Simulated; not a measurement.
# Direct or indirect: WS2 sheet (P-6m2)

```xyz
3
Lattice="3.1874 0.0000 0.0000 -1.5937 2.7604 0.0000 0.0000 0.0000 18.1400" Properties=species:S:1:pos:R:3 pbc="T T T"
W     0.0000    0.0000    9.0700
S     0.0000    1.8402    7.4988
S     0.0000    1.8402   10.6412
```

Method: PBE, independent particles, without spin-orbit coupling, line width 0.1 eV (Gaussian). The band structure gives a fundamental gap of 1.81 eV. The spectrum of vertical transitions near the edge:

| E (eV) | absorbance (%), E ∥ xy |
| --- | --- |
| 1.32 | 0.00 |
| 1.44 | 0.00 |
| 1.56 | 0.00 |
| 1.68 | 0.17 |
| 1.80 | 1.94 |
| 1.92 | 4.02 |
| 2.04 | 4.22 |
| 2.16 | 4.16 |
| 2.28 | 4.14 |
| 2.40 | 4.19 |
| 2.52 | 4.69 |
| 2.64 | 10.51 |
| 2.76 | 17.56 |
| 2.88 | 18.57 |
| 3.00 | 24.15 |

Question: Is the gap direct or indirect, and about where do vertical transitions set in?

Answer: Direct: the band path has its least direct gap at the fundamental one, 1.81 eV, and the curves rise from there. Lines are broadened by 0.1 eV, which spreads the edge.

Measured cost of the runs behind these results (PBE, WS2, 3 atoms, k-mesh 10×10×1, cutoff 420 eV), all on 4 threads of Arm Neoverse V2, shared host:

| run | dense mesh | wall time |
| --- | --- | --- |
| cell relaxation | – | 6.5 s |
| SCF and bands | – | 2.9 s |
| SCF and optical response | 18×18×1 | 28 s |

[Logs are printed without paths, hosts, clocks, repeated set-up lines and the standing remarks that a program may print on its own settings, such as how far it seeks lower states.]
